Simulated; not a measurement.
Rows from a G0W0 calculation on BaTiO3 (R3m) (G0W0 on LDA+U, plane waves, PAW; PAW set soft_1; 4×4×4 mesh, 267 empty bands, screening to 150 eV, PAW set soft_1 files), in eV. Spin-orbit coupling is left out.

```
row      Σx     Σc     Vxc     Z
  A  -25.86   4.14  -21.34  0.74
  B  -25.87   4.60  -20.89  0.73
  C  -14.32  -7.57  -22.89  0.69
  D  -12.74  -6.28  -19.74  0.74
  E  -25.85   4.59  -20.88  0.73
  F  -14.43  -7.65  -23.10  0.69
```

Question: Which rows are filled states and which are empty ones, and how can one tell?

Filled: A, B and E. Empty: C, D and F. The sign of Σc tells: for a filled state bare exchange, which holds its interaction with itself, lies below Vxc (Σx − Vxc is -4.5 eV or lower here) and screening gives part back as a positive Σc. For an empty state Σx lies above Vxc (+7.0 eV or more) and the Coulomb hole leaves Σc negative.

The run (G0W0, LDA+U, BaTiO3, 5 atoms, k-mesh 4×4×4, cutoff 420 eV, 267 empty bands, screening cutoff 150 eV, contour deformation) took 12 s on 1 × NVIDIA H100 80GB HBM3 (shared by up to 3 runs) with 4 threads of AMD EPYC 7R13 (Zen 3), shared host.

[Paths, hosts, dates, memory and timing lines, banners, echoed tables and standing remarks are left out of the program output.]

[Logs are printed without paths, hosts, clocks, repeated set-up lines and the standing remarks that a program may print on its own settings, such as how far it seeks lower states.]

[Runs of the session that timed out or met a known fault of the program may be left out.]

[Cells called generated may have been cut or substituted from an entry of the Crystallography Open Database or the Materials Project.]

[Hosts, paths, dates, database ids (printed as entryN), source tags and the programs' standing remarks are cut or masked in the printed files.]
